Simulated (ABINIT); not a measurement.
# TlBr (Pm-3m): G0W0 with ABINIT, start to end, part 3 of 3

Aim: the G0W0 gap of TlBr (Pm-3m) on PBE with spin-orbit coupling, step by step.

ABINIT 10.8.3; PBE and many-body steps on it, plane waves. Known limits of the many-body steps: not at the basis limit; screening head approximate; coarse k mesh.

So far. Step 4 (Empty states on the mesh, 4×4×4 mesh, 164 bands): On this mesh the gap is 1.240 eV. Step 5 (Screening, 4×4×4 mesh, 150 bands, screening to 119.7 eV): Local fields lower ε∞ by 13 %. On a Γ-centred mesh this coarse the value itself is usually too large, while a short band sum pulls it down.

### 6. Self-energy, 4×4×4 mesh, 150 bands, screening to 119.7 eV

The self-energy is evaluated for the states that the input lists, and the levels follow from it, in one-shot runs by the linearised quasiparticle equation.

This step: G0W0 on PBE with spin-orbit coupling, plane waves, norm-conserving pseudopotentials.

run.abi

```
acell 3*1.0 Angstrom
rprim 
  3.980000000000 0.000000000000 0.000000000000
  0.000000000000 3.980000000000 0.000000000000
  0.000000000000 0.000000000000 3.980000000000
ntypat 2
znucl 81 35
natom 2
typat 1 2
xred 
  0.000000000000 0.000000000000 0.000000000000
  0.500000000000 0.500000000000 0.500000000000
pp_dirpath "pseudos"
pseudos "Tl.upf, Br.upf"
ecut 34
nspinor 2
ngkpt 4 4 4
nshiftk 1
shiftk 0 0 0
kptopt 1
chksymbreak 0
istwfk *1
occopt 1
irdwfk 1
optdriver 4
nband 150
gwcalctyp 0
ecutsigx 34
symsigma 0
nkptgw 3
kptgw 
  0.5000000000 0.0000000000 0.0000000000
  0.5000000000 0.5000000000 0.5000000000
  0.0000000000 0.0000000000 0.0000000000
bdgw 
  35 42
  35 44
  35 44
ecuteps 4.4
irdscr 1
ppmodel 1
indata_prefix "in"
outdata_prefix "out"
tmpdata_prefix "tmp"
```

The run is started by

```sh
OMP_NUM_THREADS=1 mpirun -n 8 abinit run.abi > log
```

Numbers of over 12 decimals in the logs are rounded to 6 here.

The program printed:

```text
.Version 10.8.3 of ABINIT. v10.8.2 released Aug 2026.

 Symmetries : space group Pm -3 m (#221); Bravais cP (primitive cubic)
[... echo of the input left out ...]
== DATASET  1 ==================================================================
-   mpi_nproc: 8, omp_nthreads: 1 (-1 if OMP is not activated)

--- !DatasetInfo
iteration_state: {dtset: 1, }
dimensions: {natom: 2, nkpt: 10, mband: 150, nsppol: 1, nspinor: 2, nspden: 1, mpw: 4068, }
cutoff_energies: {ecut:  34.0, pawecutdg:  -1.0, }
electrons: {nelect:   3.80000000E+01, charge:   0.00000000E+00, occopt:   1.00000000E+00, tsmear:   1.00000000E-02, }

 SIGMA: Calculation of the GW corrections

 Based on a program developped by R.W. Godby, V. Olevano, G. Onida, and L. Reining.
 Incorporated in ABINIT by V. Olevano, G.-M. Rignanese, and M. Torrent.
.Using double precision arithmetic ; gwpc =  8

[... cell and pseudopotentials left out ...]
--------------------------------------------------------------------------------

 ==== K-mesh for the wavefunctions ====
 Number of points in the irreducible wedge :    10
[... list of points left out ...]
 Together with 48 symmetry operations and time-reversal symmetry
 yields    64 points in the full Brillouin Zone.

 ==== Q-mesh for screening function ====
 Number of points in the irreducible wedge :    10
[... list of points left out ...]
 Together with 48 symmetry operations and time-reversal symmetry
 yields    64 points in the full Brillouin Zone.

 vcoul_init : cutoff-mode = AUXILIARY_FUNCTION
 q-points for optical limit:   1
     1)      0.000010    0.000020    0.000030
 setmesh: FFT mesh size selected  =    40x   40x   40
          total number of points  =        64000

 Number of electrons calculated from density =   38.0000; Expected =   38.0000
 average of density, n =  0.089318
 r_s =    1.3878
 omega_plasma =   28.8287 [eV]

 === KS Band Gaps ===
  >>>> For spin  1
   Minimum direct gap =   1.6427 [eV], located at k-point      :   0.5000  0.0000  0.0000
   Fundamental gap    =   1.2399 [eV], Top of valence bands at :   0.5000  0.0000  0.0000
                                       Bottom of conduction at :   0.5000  0.5000  0.5000
 SIGMA fundamental parameters:
 PLASMON POLE MODEL  1
 number of plane-waves for SigmaX                 3959
 number of plane-waves for SigmaC and W            179
 number of plane-waves for wavefunctions          3959
 number of bands                                   150
 number of independent spin polarizations            1
 number of spinorial components                      2
 number of k-points in IBZ                          10
 number of q-points in IBZ                          10
 number of symmetry operations                      48
 number of k-points in BZ                           64
 number of q-points in BZ                           64
 number of frequencies for dSigma/dE                 9
 frequency step for dSigma/dE [eV]                0.25
 number of omega for Sigma on real axis              0
 max omega for Sigma on real axis  [eV]           0.00
 zcut for avoiding poles [eV]                     0.10

 EPSILON^-1 parameters (SCR file):
 dimension of the eps^-1 matrix on file            179
 dimension of the eps^-1 matrix used               179
 number of plane-waves for wavefunctions          3959
 number of bands                                   150
 number of q-points in IBZ                          10
 number of frequencies                               2
 number of real frequencies                          1
 number of imag frequencies                          1

 matrix elements of self-energy operator (all in [eV])

 Perturbative Calculation

--- !SelfEnergy_ee
iteration_state: {dtset: 1, }
kpoint     : [   0.500,    0.000,    0.000, ]
spin       : 1
KS_gap     :    1.643
QP_gap     :    3.144
Delta_QP_KS:    1.501
data: !SigmaeeData |
     Band     E0 <VxcDFT>   SigX SigC(E0)      Z dSigC/dE  Sig(E)    E-E0       E
       35   3.191 -14.710 -19.639   3.055   0.796  -0.257 -16.201  -1.491   1.699
       36   3.191 -14.710 -19.639   3.055   0.796  -0.257 -16.201  -1.491   1.699
       37   3.872 -14.892 -18.320   1.982   0.807  -0.239 -16.059  -1.167   2.705
       38   3.872 -14.892 -18.320   1.982   0.807  -0.239 -16.059  -1.166   2.705
       39   5.515  -9.645  -6.358  -2.885   0.831  -0.204  -9.311   0.334   5.849
       40   5.515  -9.645  -6.358  -2.884   0.831  -0.204  -9.311   0.334   5.849
       41   9.007 -10.266  -5.795  -3.489   0.824  -0.213  -9.456   0.810   9.817
       42   9.007 -10.266  -5.795  -3.489   0.824  -0.213  -9.456   0.810   9.817

--- !SelfEnergy_ee
iteration_state: {dtset: 1, }
kpoint     : [   0.500,    0.500,    0.500, ]
spin       : 1
KS_gap     :    3.087
QP_gap     :    5.096
Delta_QP_KS:    2.009
data: !SigmaeeData |
     Band     E0 <VxcDFT>   SigX SigC(E0)      Z dSigC/dE  Sig(E)    E-E0       E
       35   2.024 -13.643 -18.699   3.168   0.792  -0.263 -15.138  -1.494   0.530
       36   2.024 -13.643 -18.653   3.135   0.792  -0.262 -15.128  -1.485   0.540
[...]
--- !SelfEnergy_ee
iteration_state: {dtset: 1, }
kpoint     : [   0.000,    0.000,    0.000, ]
spin       : 1
KS_gap     :    6.813
QP_gap     :    9.263
Delta_QP_KS:    2.450
data: !SigmaeeData |
     Band     E0 <VxcDFT>   SigX SigC(E0)      Z dSigC/dE  Sig(E)    E-E0       E
[...]
40   9.503 -12.238  -7.574  -3.462   0.814  -0.229 -11.260   0.979  10.482
       41  10.860  -8.559  -4.224  -3.881   0.826  -0.211  -8.184   0.375  11.235
       42  10.860  -8.559  -4.224  -3.881   0.826  -0.211  -8.184   0.375  11.235
       43  10.860  -8.559  -4.224  -3.881   0.826  -0.211  -8.184   0.375  11.235
       44  10.860  -8.559  -4.224  -3.881   0.826  -0.211  -8.184   0.375  11.235

== END DATASET(S) ==============================================================
================================================================================

 -outvars: echo values of variables after computation  --------
           etotal      0.0000000000E+00
            nband         150
             nkpt          10
          spgroup         221
 [... the other variables as echoed above ...]

 Calculation completed.
```

The job ended after 4.5 min (8 MPI ranks of AMD EPYC 7R43, shared host; peak memory 2.6 GiB).

This step gave:

```yaml
g0w0_gap_on_the_points_computed: 2.930 eV
starting_gap_on_the_mesh: 1.240 eV
k_of_the_valence_top: 0.5, 0, 0
k_of_the_conduction_bottom: 0.5, 0.5, 0.5
z_at_the_valence_top: 0.807
z_at_the_conduction_bottom: 0.831
least_direct_g0w0_gap_on_the_computed_points: 3.144 eV
```

The gap on the mesh goes from 1.24 eV to 2.93 eV, a correction of +1.69 eV.

Limits: finite bands, cutoff and mesh; screening head approximate; coarse k mesh. v1 is the top filled band, c1 the lowest empty one. The levels before and after the correction (eV, zero at the valence-band top of each column):

```csv
,conduction bottom,valence top
Kohn-Sham,1.24,0.00
G0W0,2.93,0.00
```

```csv
,level,energy (eV)
Kohn-Sham,(0.5 0 0) v3,-0.681
Kohn-Sham,(0.5 0 0) v2-v1,0.000
Kohn-Sham,(0.5 0 0) c1-c2,1.642
Kohn-Sham,(0.5 0 0) c3,5.135
Kohn-Sham,(0.5 0.5 0.5) v3-v1,-1.848
Kohn-Sham,(0.5 0.5 0.5) c1-c2,1.240
Kohn-Sham,(0.5 0.5 0.5) c3,2.431
G0W0,(0.5 0 0) v3,-1.006
G0W0,(0.5 0 0) v2-v1,0.000
G0W0,(0.5 0 0) c1-c2,3.144
G0W0,(0.5 0 0) c3,7.112
G0W0,(0.5 0.5 0.5) v3-v1,-2.165
G0W0,(0.5 0.5 0.5) c1-c2,2.930
G0W0,(0.5 0.5 0.5) c3,3.881
```

### 7. Where the time went

Times are wall times on 8 MPI ranks of AMD EPYC 7R43, shared host, good to a factor of about two.

```csv
step,time,share,memory (GiB)
ground state,67 s,9 %,0.7
bands along the symmetry lines,61 s,8 %,0.76
empty states on the mesh,2.7 min,23 %,0.85
screening,2.6 min,22 %,3.7
self-energy,4.5 min,38 %,2.6
```

### 8. Summary of results

```json
{
  "PBE gap": "1.24 eV, indirect",
  "G0W0 gap on the mesh": "2.93 eV",
  "GW settings": "4×4×4 mesh, 150 bands, screening to 119.7 eV, Godby-Needs plasmon pole",
  "known limits": "not at the basis limit; screening head approximate; coarse k mesh"
}
```

What this shows: G0W0 moves the gap on the mesh from 1.24 eV to 2.93 eV (+1.69 eV), with Z of 0.81 and 0.83 at the edges. Local fields lower the RPA ε∞ on this mesh from 8.03 to 6.98; a Γ-centred mesh this coarse tends to raise both, most where the direct gap is narrow, while a short band sum lowers them. Only 3 of the mesh's irreducible points were corrected, so a valley elsewhere could overtake. The dearest step here is «self-energy». Bands and cutoff are finite, so the gap is not at the basis limit. The miss can reach some tenths of an eV and take either sign; the mesh is an error of its own. In the G0W0 run levels were corrected at 3 k points alone, so a gap called «on the mesh» is the least over those, and an edge elsewhere would be missed. The 4×4×4 mesh is coarse for this cell, which bears on the long-range parts of exchange and screening. The long-wavelength limit of the screening leaves out the non-local commutator, which shifts ε∞.

[Paths, hosts, dates, memory and timing lines, banners, echoed tables and standing remarks are left out of the program output.]

[Logs are printed without paths, hosts, clocks, repeated set-up lines and the standing remarks that a program may print on its own settings, such as how far it seeks lower states.]

[Runs of the session that timed out or met a known fault of the program may be left out.]

[Hosts, paths, dates, database ids (printed as entryN), source tags and the programs' standing remarks are cut or masked in the printed files.]

[G0W0 gaps are taken among the corrected bands and points alone; a level outside them can change the order at an edge.]

[Where the unnamed code stands beside ABINIT at settings called matched, ABINIT's density can come from a denser mesh and the files from another edition; pairs whose starting gaps differed by over 0.03 eV were left out, so agreement reads better than it is.]
